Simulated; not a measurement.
# Preparing LaOF (R-3m) as a host crystal, part 2 of 3

Aim: the runs on the perfect crystal LaOF (R-3m) that a defect calculation needs first.

Plane-wave PAW DFT, PBEsol; relaxation of the host's cell and atoms; PAW set soft_1 (the session's first sound run).

So far: The starting structure; Host cell relaxation. The relaxed cell has a = 4.014, c = 20.069 Å (conventional setting).

**3. Dielectric tensors of the host**

The response to a uniform electric field gives the electronic dielectric tensor.

This step: plane-wave PAW DFPT, PBEsol; dielectric tensors, Born charges and zone-centre modes of the host; PAW set soft_1.

The input, eps/input.yaml:

```yaml
crystal:
  lattice:
    - [2.0067530946, 1.1585994394, 6.6896932345]
    - [-2.0067530946, 1.1585994394, 6.6896932345]
    - [0.0, -2.3171988788, 6.6896932345]
  atoms:
    - { symbol: La, position: [0.7417596861, 0.7417596861, 0.7417596861] }
    - { symbol: La, position: [0.2582403139, 0.2582403139, 0.2582403139] }
    - { symbol: O, position: [0.6231020917, 0.6231020917, 0.6231020917] }
    - { symbol: O, position: [0.3768979083, 0.3768979083, 0.3768979083] }
    - { symbol: F, position: [0.8710150826, 0.8710150826, 0.8710150826] }
    - { symbol: F, position: [0.1289849174, 0.1289849174, 0.1289849174] }
basis:
  ecutwfc: 420
hamiltonian:
  xc: pbesol
  pseudopotentials: { kind: paw, paw: { folder: soft_1 }, xc_functional: pbe }
kpoints:
  mp_grid: { grid: [7, 7, 7] }
scf:
  occupations: { method: fixed }
  max_iter: 100
phonons:
  method: dfpt
  dielectric: true
  rigid_motions: translations
```

The run is started by

```
$ dft run input.yaml --threads 4 --pin off --max-ram 17899MiB --backend cpu --events-out ev --progress --plain --runs-dir out
```

Numbers of over 12 decimals in the logs are rounded to 6 here.

The log of the run:

```text
[...]
Crystal: 6 atoms, lattice volume = 93.322 Å³
Basis set: ecut = 420 eV, 1817 PW (Γ), exchange–correlation on 96×96×96 points (8 copies of the dense FFT grid, shifted against one another)
Bands: 30, of which v1, the nominal top of the filled ones, is band 24 counted from 1 (23 counted from 0)
Symmetry: 12 space group operations
k-points: 100 of 343 (irreducible under 2 space group operations, time reversal used)
[...]
SCF iter   1: F=—  HF=-15074.484102 eV  |F-HF|=—  |Δ(HF+E_count)|=         —  Δρ=4.04e-1  dr2=2.31e2  ethr=3.10e-3  ⟨swp⟩=4.8  Hψ=11611  notcnv=0  defer=161
[...]
SCF iter  14: F=-15058.122183 eV  HF=-15058.122183 eV  |F-HF|=9.46e-11  |Δ(HF+E_count)|=  6.73e-10  Δρ=1.65e-7  dr2=4.77e-11  ethr=1.00e-12  ⟨swp⟩=25.2  Hψ=32330  notcnv=0
SCF 1 converged in 14 iterations: F = -15058.122183 eV  dr2 = 4.77e-11
[...]
NSCF: frozen V_eff on 10 k-points
DFPT response loops at Γ: preconditioner auto → Resta (q_TF=auto, 2.442 Å⁻¹)  ε∞=3.7 (no band partly filled); β = 1.00, the filter's whole step (`scf.mixing.beta` (0.50) is not read by the response loops at its default; [...]
SCF converged after 14 iterations
Free energy (F): -15058.122183 eV
[...]
Internal energy: -15058.122183 eV  (E = F + TS)
E sigma→0 (E₀):  -15058.122183 eV
Fermi energy:    8.358033 eV
[...]
--- Band table (eV; the first three rows and the last of 100) ---
[...]
[... further k-points left out ...]
--- Phonons (Γ-DFPT): 6 representative perturbations + reference, on 100 of 343 k-points (Σ response iterations 22) ---
  k mesh reduced under 2 symmetry operations, with k and −k counted as one. Each operation leaves every solved perturbation unchanged. A smaller set is not considered because the run solves the response to a homogeneous field
  ASR residual: 6.346e-5 → 0.000e0 eV/Å²; symmetrization residual: 7.162e-6 eV/Å²
  ASR residual per site (eV/Å²): 4.70e-5 4.70e-5 4.63e-5 4.63e-5 6.35e-5 6.35e-5
  Γ frequencies (cm⁻¹): 0.00 0.00 0.00 101.46 101.46 184.11 210.11 210.41 210.41 252.98 252.98 291.30 331.43 331.43 374.07 374.07 393.47 453.43
  ε∞ (high-frequency dielectric tensor):
        3.778576     0.000000     0.000000
       -0.000000     3.778576     0.000000
        0.000000     0.000000     3.470581
  ε⁰ (static dielectric tensor: ions relaxed, cell fixed):
       15.016174    -0.000000     0.000000
       -0.000000    15.016174     0.000000
        0.000000     0.000000    13.461680
  ε⁰ − ε∞ (ionic part):
       11.237598    -0.000000     0.000000
       -0.000000    11.237598     0.000000
        0.000000     0.000000     9.991099
  softest optical mode at Γ: 101.46 cm⁻¹; the repairs (sum rule, projections) moved no ω² at Γ by more than (1.76 cm⁻¹)²
  Born effective charges Z* (e; rows j = field, columns β = displacement):
    site 0:
         4.08061    0.00000   -0.00000
         0.00000    4.08061    0.00000
         0.00000    0.00000    3.75888
    site 1:
         4.08061   -0.00000   -0.00000
        -0.00000    4.08061    0.00000
         0.00000    0.00000    3.75888
    site 2:
        -2.66989   -0.00000   -0.00000
        -0.00000   -2.66989   -0.00000
         0.00000   -0.00000   -1.97863
    site 3:
        -2.66989    0.00000   -0.00000
         0.00000   -2.66989   -0.00000
         0.00000   -0.00000   -1.97863
    site 4:
        -1.41073   -0.00000    0.00000
        -0.00000   -1.41073   -0.00000
         0.00000   -0.00000   -1.78025
    site 5:
        -1.41073    0.00000    0.00000
         0.00000   -1.41073   -0.00000
         0.00000   -0.00000   -1.78025
  Z* charge neutrality: 1.062e-5 e pre-enforcement
  k-mesh period / interband length: 28.1 Å / 1.05 Å = 26.73 at k = (0.0000, 0.0000, 0.0000), direct gap 5.076 eV — 14 or more, which is no proof of convergence
  optical modes at Γ without the LO–TO term, one row a degenerate level:
      ω (cm⁻¹)  modes    IR ((D/Å)²/amu)
        101.46      2             0.0000
        184.11      1             0.0000
        210.11      1            18.1003
        210.41      2            31.1765
        252.98      2             0.0000
        291.30      1             0.0000
        331.43      2            30.6694
        374.07      2             0.0000
        393.47      1             0.0000
        453.43      1             5.5813
  optical modes at Γ + LO–TO along q̂ = [1.0000, 0.0000, 0.0000]:
      ω (cm⁻¹)  modes    IR ((D/Å)²/amu)
        101.46      2             0.0000
        184.11      1             0.0000
        210.11      1            18.1003
[...]
optical modes at Γ + LO–TO along q̂ = [0.0000, 1.0000, 0.0000]:
      ω (cm⁻¹)  modes    IR ((D/Å)²/amu)
[...]
453.43      1             5.5813
        519.06      1            30.0476
  optical modes at Γ + LO–TO along q̂ = [0.0000, 0.0000, 1.0000]:
      ω (cm⁻¹)  modes    IR ((D/Å)²/amu)
        101.46      2             0.0000
        184.11      1             0.0000
        210.41      2            31.1765
        252.98      2             0.0000
        291.30      1             0.0000
        331.43      2            30.6694
        354.63      1             6.4182
        374.07      2             0.0000
        393.47      1             0.0000
        529.08      1            17.2635
```

Wall time 2.7 min (4 threads of Arm Neoverse V1, shared host); peak memory 1.7 GiB; 10 min of CPU time.

Electronic dielectric tensor:

```
3.78 0.00 0.00
0.00 3.78 0.00
0.00 0.00 3.47
```

Static dielectric tensor:

```
15.02  0.00  0.00
 0.00 15.02  0.00
 0.00  0.00 13.46
```

The principal values of the electronic dielectric tensor are 3.47, 3.78 and 3.78. The principal values of the static dielectric tensor are 13.46, 15.02 and 15.02.

**4. Defect free supercell relaxed in its symmetry**

This cell, the one that will hold the defects, is built from the relaxed host. Its coarser k-points can move the atoms a little, so it is relaxed from the symmetric sites, as the reference for the test of stability.

This step: plane-wave PAW DFT, PBEsol; relaxation of the defect-free supercell in its symmetry; PAW set soft_1.

System of this step: LaOF (R-3m). Symmetry: R-3m, No. 166, trigonal system. Conventional cell: a = 4.014 Å, b = 4.014 Å, c = 20.069 Å, α = 90.00°, β = 90.00°, γ = 120.00°. La has 4 O at 2.38 to 2.40 Å and 4 F at 2.56 to 2.59 Å nearest. Nearest to O lie 4 La at 2.38 to 2.40 Å. Nearest to F lie 4 La at 2.56 to 2.59 Å. Farther neighbours and most contacts between anions are not listed.

The input, pristine.symmetric/input.yaml:

```yaml
crystal:
  lattice:
    - [-4.0135061892, 6.9515966363, 0.0]
    - [-12.0405185677, 0.0, 0.0]
    - [-2.0067530946, 1.1585994394, 6.6896932345]
  atoms:
    - { symbol: La, position: [0.129120157, 0.0860801046, 0.2252790583] }
    - { symbol: La, position: [0.370879843, 0.2472532287, 0.7747209417] }
    - { symbol: O, position: [0.1884489541, 0.1256326361, 0.869306275] }
    - { symbol: O, position: [0.3115510458, 0.2077006972, 0.130693725] }
    - { symbol: F, position: [0.0644924587, 0.0429949725, 0.6130452477] }
    - { symbol: F, position: [0.4355075413, 0.2903383609, 0.3869547523] }
    - { symbol: La, position: [0.129120157, 0.419413438, 0.2252790583] }
    - { symbol: La, position: [0.370879843, 0.580586562, 0.7747209417] }
    - { symbol: O, position: [0.1884489541, 0.4589659694, 0.869306275] }
    - { symbol: O, position: [0.3115510458, 0.5410340306, 0.130693725] }
    - { symbol: F, position: [0.0644924587, 0.3763283058, 0.6130452477] }
    - { symbol: F, position: [0.4355075413, 0.6236716942, 0.3869547523] }
    - { symbol: La, position: [0.129120157, 0.7527467713, 0.2252790583] }
    - { symbol: La, position: [0.370879843, 0.9139198954, 0.7747209417] }
    - { symbol: O, position: [0.1884489541, 0.7922993028, 0.869306275] }
    - { symbol: O, position: [0.3115510458, 0.8743673639, 0.130693725] }
    - { symbol: F, position: [0.0644924587, 0.7096616391, 0.6130452477] }
    - { symbol: F, position: [0.4355075413, 0.9570050275, 0.3869547523] }
    - { symbol: La, position: [0.629120157, 0.0860801046, 0.2252790583] }
    - { symbol: La, position: [0.870879843, 0.2472532287, 0.7747209417] }
    - { symbol: O, position: [0.6884489542, 0.1256326361, 0.869306275] }
    - { symbol: O, position: [0.8115510458, 0.2077006972, 0.130693725] }
    - { symbol: F, position: [0.5644924587, 0.0429949725, 0.6130452477] }
    - { symbol: F, position: [0.9355075413, 0.2903383609, 0.3869547523] }
    - { symbol: La, position: [0.629120157, 0.419413438, 0.2252790583] }
    - { symbol: La, position: [0.870879843, 0.580586562, 0.7747209417] }
    - { symbol: O, position: [0.6884489542, 0.4589659694, 0.869306275] }
    - { symbol: O, position: [0.8115510458, 0.5410340306, 0.130693725] }
    - { symbol: F, position: [0.5644924587, 0.3763283058, 0.6130452477] }
    - { symbol: F, position: [0.9355075413, 0.6236716942, 0.3869547523] }
    - { symbol: La, position: [0.629120157, 0.7527467713, 0.2252790583] }
    - { symbol: La, position: [0.870879843, 0.9139198954, 0.7747209417] }
    - { symbol: O, position: [0.6884489542, 0.7922993028, 0.869306275] }
    - { symbol: O, position: [0.8115510458, 0.8743673639, 0.130693725] }
    - { symbol: F, position: [0.5644924587, 0.7096616391, 0.6130452477] }
    - { symbol: F, position: [0.9355075413, 0.9570050275, 0.3869547523] }
basis:
  ecutwfc: 420
  xc_grid: 2
hamiltonian:
  xc: pbesol
  pseudopotentials: { kind: paw, paw: { folder: soft_1 }, xc_functional: pbe }
kpoints:
  mp_grid: { grid: [1, 1, 1] }
scf:
  occupations: { method: fermi_dirac, width: 0.01 }
  max_iter: 100
  lower_state_search: "off"
output:
  forces: true
relax:
  f_tol: 0.015
  max_steps: 60
  escape_saddle: false
checkpoint:
  write: "../pristine.symmetric.run"
  compress: false
  write_wavefunctions: false
  write_every: 100000
```

The log of the run:

```text
[...]
Crystal: 36 atoms, lattice volume = 559.933 Å³
Basis set: ecut = 420 eV, 10939 PW (Γ), exchange–correlation on 108×162×96 points (8 copies of the dense FFT grid, shifted against one another)
Bands: 180, of which v1, the nominal top of the filled ones, is band 144 counted from 1 (143 counted from 0)
Symmetry: 12 space group operations
[...]
k-points: 1
[...]
SCF iter   1: F=—  HF=-90446.367745 eV  |F-HF|=—  |Δ(HF+E_count)|=         —  Δρ=4.15e-1  dr2=1.47e3  ethr=3.10e-3  ⟨swp⟩=9.0  Hψ=919  notcnv=0
[...]
SCF iter  11: F=-90347.918411 eV  HF=-90347.918408 eV  |F-HF|=3.10e-6  |Δ(HF+E_count)|=   2.98e-5  Δρ=1.19e-5  dr2=9.62e-7  ethr=1.95e-9  ⟨swp⟩=5.0  Hψ=679  notcnv=0
SCF 1 converged in 11 iterations: F = -90347.918411 eV  dr2 = 9.62e-7
[...]
relax step   1: F+E_penalty+E_count = -90347.91841115 eV  Δ(F+E_penalty+E_count) = +0.000e0 eV  max|allowed force component| = 1.240e-1 eV/Å  Δτ_max = 0.0000 Å  (11 SCF iters, dr2 threshold 5.63e-6 eV, accepted)
[...]
relax step   2: F+E_penalty+E_count = -90347.93509343 eV  Δ(F+E_penalty+E_count) = -1.668e-2 eV  max|allowed force component| = 8.609e-2 eV/Å  Δτ_max = 0.0150 Å  (6 SCF iters, dr2 threshold 9.60e-7 eV, accepted)
relax step   3: F+E_penalty+E_count = -90347.94123812 eV  Δ(F+E_penalty+E_count) = -6.145e-3 eV  max|allowed force component| = 3.995e-2 eV/Å  Δτ_max = 0.0074 Å  (6 SCF iters, dr2 threshold 4.63e-7 eV, accepted)
relax step   4: F+E_penalty+E_count = -90347.94272799 eV  Δ(F+E_penalty+E_count) = -1.490e-3 eV  max|allowed force component| = 1.153e-2 eV/Å  Δτ_max = 0.0036 Å  (5 SCF iters, dr2 threshold 3.44e-7 eV, accepted)
[...]
SCF iter   2: F=-90347.942728 eV  HF=-90347.942728 eV  |F-HF|=2.76e-8  |Δ(HF+E_count)|=   5.61e-5  Δρ=2.22e-6  dr2=3.03e-8  ethr=3.47e-11  ⟨swp⟩=3.0  Hψ=732  notcnv=0
SCF 5 converged in 2 iterations: F = -90347.942728 eV  dr2 = 3.03e-8
relax step   5: F+E_penalty+E_count = -90347.94272801 eV  Δ(F+E_penalty+E_count) = -2.058e-8 eV  max|allowed force component| = 1.152e-2 eV/Å  Δτ_max = 0.0000 Å  (2 SCF iters, accepted)
SCF converged after 2 iterations
Free energy (F): -90347.942728 eV
[...]
Internal energy: -90347.942728 eV  (E = F + TS)
E sigma→0 (E₀):  -90347.942728 eV
Fermi energy:    10.565933 eV
[...]
--- Forces (eV/Å), atoms counted from 1 ---
  atom   1  La     0.01152348     0.00724652    -0.00397429
  atom   2  La    -0.01152348    -0.00724652     0.00397429
  atom   3  O     -0.00037540     0.00441553    -0.00446088
  atom   4  O      0.00037540    -0.00441553     0.00446088
  atom   5  F      0.00595179     0.00569591     0.00119239
  atom   6  F     -0.00595179    -0.00569591    -0.00119239
  atom   7  La     0.01152348     0.00724652    -0.00397429
  atom   8  La    -0.01152348    -0.00724652     0.00397429
  atom   9  O     -0.00037540     0.00441553    -0.00446088
  atom  10  O      0.00037540    -0.00441553     0.00446088
  atom  11  F      0.00595179     0.00569591     0.00119239
  atom  12  F     -0.00595179    -0.00569591    -0.00119239
  atom  13  La     0.01152348     0.00724652    -0.00397429
  atom  14  La    -0.01152348    -0.00724652     0.00397429
  atom  15  O     -0.00037540     0.00441553    -0.00446088
  atom  16  O      0.00037540    -0.00441553     0.00446088
  atom  17  F      0.00595179     0.00569591     0.00119239
  atom  18  F     -0.00595179    -0.00569591    -0.00119239
  atom  19  La     0.01152348     0.00724652    -0.00397429
  atom  20  La    -0.01152348    -0.00724652     0.00397429
  atom  21  O     -0.00037540     0.00441553    -0.00446088
  atom  22  O      0.00037540    -0.00441553     0.00446088
  atom  23  F      0.00595179     0.00569591     0.00119239
  atom  24  F     -0.00595179    -0.00569591    -0.00119239
  atom  25  La     0.01152348     0.00724652    -0.00397429
  atom  26  La    -0.01152348    -0.00724652     0.00397429
  atom  27  O     -0.00037540     0.00441553    -0.00446088
  atom  28  O      0.00037540    -0.00441553     0.00446088
  atom  29  F      0.00595179     0.00569591     0.00119239
  atom  30  F     -0.00595179    -0.00569591    -0.00119239
  atom  31  La     0.01152348     0.00724652    -0.00397429
  atom  32  La    -0.01152348    -0.00724652     0.00397429
  atom  33  O     -0.00037540     0.00441553    -0.00446088
  atom  34  O      0.00037540    -0.00441553     0.00446088
  atom  35  F      0.00595179     0.00569591     0.00119239
  atom  36  F     -0.00595179    -0.00569591    -0.00119239
  max |Σ_I F_I| component: 6.94e-18 eV/Å
--- Relaxed structure (5 steps of the walk, 5 accepted, 0 SCFs on fresh bases) ---
  F+E_penalty+E_count = -90347.94272801 eV   max|allowed force component| = 1.152e-2 eV/Å
  atoms:
    - { symbol: La, position: [0.129705, 0.084746, 0.225116] }
    - { symbol: La, position: [0.370295, 0.248587, 0.774884] }
    - { symbol: O, position: [0.189619, 0.124456, 0.869688] }
    - { symbol: O, position: [0.310381, 0.208877, 0.130312] }
    - { symbol: F, position: [0.063757, 0.043210, 0.612469] }
    - { symbol: F, position: [0.436243, 0.290124, 0.387531] }
    - { symbol: La, position: [0.129705, 0.418079, 0.225116] }
    - { symbol: La, position: [0.370295, 0.581921, 0.774884] }
    - { symbol: O, position: [0.189619, 0.457790, 0.869688] }
    - { symbol: O, position: [0.310381, 0.542210, 0.130312] }
    - { symbol: F, position: [0.063757, 0.376543, 0.612469] }
    - { symbol: F, position: [0.436243, 0.623457, 0.387531] }
    - { symbol: La, position: [0.129705, 0.751413, 0.225116] }
    - { symbol: La, position: [0.370295, 0.915254, 0.774884] }
    - { symbol: O, position: [0.189619, 0.791123, 0.869688] }
    - { symbol: O, position: [0.310381, 0.875544, 0.130312] }
    - { symbol: F, position: [0.063757, 0.709876, 0.612469] }
    - { symbol: F, position: [0.436243, 0.956790, 0.387531] }
    - { symbol: La, position: [0.629705, 0.084746, 0.225116] }
    - { symbol: La, position: [0.870295, 0.248587, 0.774884] }
    - { symbol: O, position: [0.689619, 0.124456, 0.869688] }
    - { symbol: O, position: [0.810381, 0.208877, 0.130312] }
    - { symbol: F, position: [0.563757, 0.043210, 0.612469] }
    - { symbol: F, position: [0.936243, 0.290124, 0.387531] }
    - { symbol: La, position: [0.629705, 0.418079, 0.225116] }
    - { symbol: La, position: [0.870295, 0.581921, 0.774884] }
    - { symbol: O, position: [0.689619, 0.457790, 0.869688] }
    - { symbol: O, position: [0.810381, 0.542210, 0.130312] }
    - { symbol: F, position: [0.563757, 0.376543, 0.612469] }
    - { symbol: F, position: [0.936243, 0.623457, 0.387531] }
    - { symbol: La, position: [0.629705, 0.751413, 0.225116] }
    - { symbol: La, position: [0.870295, 0.915254, 0.774884] }
    - { symbol: O, position: [0.689619, 0.791123, 0.869688] }
    - { symbol: O, position: [0.810381, 0.875544, 0.130312] }
    - { symbol: F, position: [0.563757, 0.709876, 0.612469] }
    - { symbol: F, position: [0.936243, 0.956790, 0.387531] }
```

It took 10 s on 4 threads; peak memory 0.71 GiB; 37 s of CPU time.

Step by step:

| step | energy less that of the first step (eV) | largest force component (eV/Å) |
| --- | --- | --- |
| 1 | 0.0000 | 0.1240 |
| 2 | -0.0167 | 0.0861 |
| 3 | -0.0228 | 0.0399 |
| 4 | -0.0243 | 0.0115 |
| 5 | -0.0243 | 0.0115 |

Forces are held to the 12 operations that the run works with; a distortion that breaks them can't arise in this run.

The atoms that moved most (Å):

| atom | dx | dy | dz | length |
| --- | --- | --- | --- | --- |
| La13 | 0.014 | 0.004 | -0.001 | 0.015 |
| La31 | 0.014 | 0.004 | -0.001 | 0.015 |
| La14 | -0.014 | -0.004 | 0.001 | 0.015 |
| La8 | -0.014 | -0.004 | 0.001 | 0.015 |
| La25 | 0.014 | 0.004 | -0.001 | 0.015 |
| La20 | -0.014 | -0.004 | 0.001 | 0.015 |
| La19 | 0.014 | 0.004 | -0.001 | 0.015 |
| La1 | 0.014 | 0.004 | -0.001 | 0.015 |

Final coordinates:

```xyz
36
Lattice="-4.0135 6.9516 0.0000 -12.0405 0.0000 0.0000 -2.0068 1.1586 6.6897" Properties=species:S:1:pos:R:3 pbc="T T T"
La   -1.9927    1.1625    1.5060
La   -6.0343    3.4719    5.1837
O    -4.0048    2.3258    5.8179
O    -4.0222    2.3086    0.8717
F    -2.0052    1.1528    4.0972
F    -6.0218    3.4816    2.5925
La   -6.0062    1.1625    1.5060
La  -10.0478    3.4719    5.1837
O    -8.0183    2.3258    5.8179
O    -8.0357    2.3086    0.8717
F    -6.0187    1.1528    4.0972
F   -10.0353    3.4816    2.5925
La  -10.0197    1.1625    1.5060
La  -14.0613    3.4719    5.1837
O   -12.0318    2.3258    5.8179
O   -12.0492    2.3086    0.8717
F   -10.0322    1.1528    4.0972
F   -14.0488    3.4816    2.5925
La   -3.9995    4.6383    1.5060
La   -8.0411    6.9477    5.1837
O    -6.0116    5.8016    5.8179
O    -6.0290    5.7844    0.8717
F    -4.0120    4.6286    4.0972
F    -8.0285    6.9574    2.5925
La   -8.0130    4.6383    1.5060
La  -12.0546    6.9477    5.1837
O   -10.0251    5.8016    5.8179
O   -10.0425    5.7844    0.8717
F    -8.0255    4.6286    4.0972
F   -12.0420    6.9574    2.5925
La  -12.0265    4.6383    1.5060
La  -16.0681    6.9477    5.1837
O   -14.0386    5.8016    5.8179
O   -14.0560    5.7844    0.8717
F   -12.0390    4.6286    4.0972
F   -16.0555    6.9574    2.5925
```

The relaxation ends 0.7 meV an atom lower, with a largest force component of 0.012 eV/Å.

[end of part 2 of 3]

[Logs are printed without paths, hosts, clocks, repeated set-up lines and the standing remarks that a program may print on its own settings, such as how far it seeks lower states.]

[Hosts, paths, dates, database ids (printed as entryN), source tags and the programs' standing remarks are cut or masked in the printed files.]

[Runs of the host that timed out are not shown.]

[For some hosts the program warned that the k-mesh of the response run may be too coarse for force constants and the static dielectric constant; such warnings are not always shown.]
